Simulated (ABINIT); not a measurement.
CdSe (F-43m), treated twice.

```cif
data_structure
_symmetry_space_group_name_H-M 'P 1'
_symmetry_Int_Tables_number 1
_cell_length_a 4.3420
_cell_length_b 4.3420
_cell_length_c 4.3420
_cell_angle_alpha 60.000
_cell_angle_beta 60.000
_cell_angle_gamma 60.000
_cell_volume 57.88
loop_
_atom_site_label
_atom_site_type_symbol
_atom_site_fract_x
_atom_site_fract_y
_atom_site_fract_z
_atom_site_occupancy
Cd1 Cd 0.00000 0.00000 0.00000 1
Se2 Se 0.75000 0.75000 0.75000 1
```

The cell and positions are those that the Materials Project relaxed with its own functionals (PBE, PBE+U or r2SCAN), kept fixed.

The first (ABINIT, G0W0 on LDA, norm-conserving files, 4×4×4 mesh, 101 bands, screening to 106.1 eV, Godby-Needs plasmon pole) moved the gap on the mesh from 0.27 eV to 0.96 eV.

Q: What gap does the second give (ABINIT, evGW0 on LDA, norm-conserving files, 4×4×4 mesh, 101 bands, screening to 106.1 eV, Godby-Needs plasmon pole, carried to self-consistency)?

1.06 eV, that is +0.10 eV from the first. Updating the levels in G widens the gap a little.

The 4×4×4 mesh is coarse for this cell, which bears on the long-range parts of exchange and screening.

On this mesh the RPA ε∞ passes 90, more than nearly any semiconductor shows; a coarse mesh does this where one point with a narrow direct gap carries much weight. The screening is then too strong, and the G0W0 gap should not be taken as the material's.

Measured cost of this study's runs, whether or not they are used above (ABINIT, LDA, CdSe, 2 atoms, cutoff 48 Ha), all on 8 MPI ranks of Arm Neoverse V2, shared host:

| run | k-mesh | bands | screening cutoff | frequencies | runs | wall time |
| --- | --- | --- | --- | --- | --- | --- |
| SCF | 6×6×6 | – | – | – | 1 | 21 s |
| states at fixed density | 4×4×4 | 111 | – | – | 1 | 23 s |
| screening | 4×4×4 | 101 | 3.9 Ha | plasmon pole | 1 | 28 s |
| G0W0 self-energy | 4×4×4 | 101 | 3.9 Ha | plasmon pole | 1 | 6.1 s |
| evGW0 self-energy, one cycle | 4×4×4 | 101 | 3.9 Ha | plasmon pole | 3 | 45 to 47 s each |

Each time is that of one step. Some steps read the files of earlier runs, which need not all be listed here.

[Paths, hosts, dates, memory and timing lines, banners, echoed tables and standing remarks are left out of the program output.]

[Logs are printed without paths, hosts, clocks, repeated set-up lines and the standing remarks that a program may print on its own settings, such as how far it seeks lower states.]

[Runs of the session that timed out or met a known fault of the program may be left out.]

[Hosts, paths, dates, database ids (printed as entryN), source tags and the programs' standing remarks are cut or masked in the printed files.]

[G0W0 gaps are taken among the corrected bands and points alone; a level outside them can change the order at an edge.]

[Where the unnamed code stands beside ABINIT at settings called matched, ABINIT's density can come from a denser mesh and the files from another edition; pairs whose starting gaps differed by over 0.03 eV were left out, so agreement reads better than it is.]
